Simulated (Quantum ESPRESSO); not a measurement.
# GaN: electronic free energy of the static lattice less the lowest against volume, fitted and tested on a withheld row

System: GaN, 1 Ga and 1 N in the cell, space group F-43m. From the study “GaN (F-43m): phonon deformation potentials, worked out”.

Method: DFT PBE, scalar-relativistic, plane waves, PseudoDojo norm-conserving pseudopotentials (Quantum ESPRESSO 7.5). Settings shared by all rows: cutoff 92 Ry, 12×12×12 k-mesh, fixed occupations, SCF threshold 1.00e-12 Ry.

Each row is one run; the cell is scaled evenly and the fractional positions agree within 0.0002.

Computed values, one withheld (times on 4 MPI ranks of Arm Neoverse V2, shared host):

| volume (Å³/atom) | electronic free energy of the static lattice less the lowest (meV/atom) | time |
| --- | --- | --- |
| 11.064 | 25.70 | 10 s |
| 11.417 | ? | 11 s |
| 11.77 | 0.00 | 13 s |
| 12.123 | 5.30 | 13 s |
| 12.476 | 20.29 | 12 s |

Q: What electronic free energy of the static lattice less the lowest should the row at volume = 11.417 Å³/atom hold? Fit a suitable law to the other rows.

**Law.** Energy against volume follows the Birch–Murnaghan form, which is a polynomial in the Eulerian strain: second order (which fixes B′ at 4), a parabola in t = (V/11.77)^(−2/3) − 1. In symbols, E = c0 + c1 t + c2 t², with electronic free energy of the static lattice less the lowest in meV/atom.

**Fit.** Least squares on 4 rows gives c0 = 0.032559, c1 = 10.0875 and c2 = 14239.1.

| volume (Å³/atom) | t | computed | fit | computed − fit |
| --- | --- | --- | --- | --- |
| 11.064 | 0.0421 | 25.70 | 25.695 | 0.005 |
| 11.77 | 0 | 0.00 | 0.033 | -0.033 |
| 12.123 | -0.019508 | 5.30 | 5.254 | 0.046 |
| 12.476 | -0.038091 | 20.29 | 20.308 | -0.018 |

The slope vanishes at t = -3.54e-4, so the minimum lies at V = 11.77 × (1 + t)^(−3/2) = 11.78 Å³/atom. There B = V d²E/dV² = (4/9)(1 + t)² (d²E/dt²) / V = 172 GPa.

**Prediction.** At volume = 11.417 Å³/atom, t = 0.020508, so the law predicts 6.228 meV/atom. The computed value is 6.13 meV/atom, 0.098 below the prediction. The row lies between fitted rows, so this is an interpolation.

[Hosts, paths, dates, database ids (printed as entryN), source tags and the programs' standing remarks are cut or masked in the printed files.]
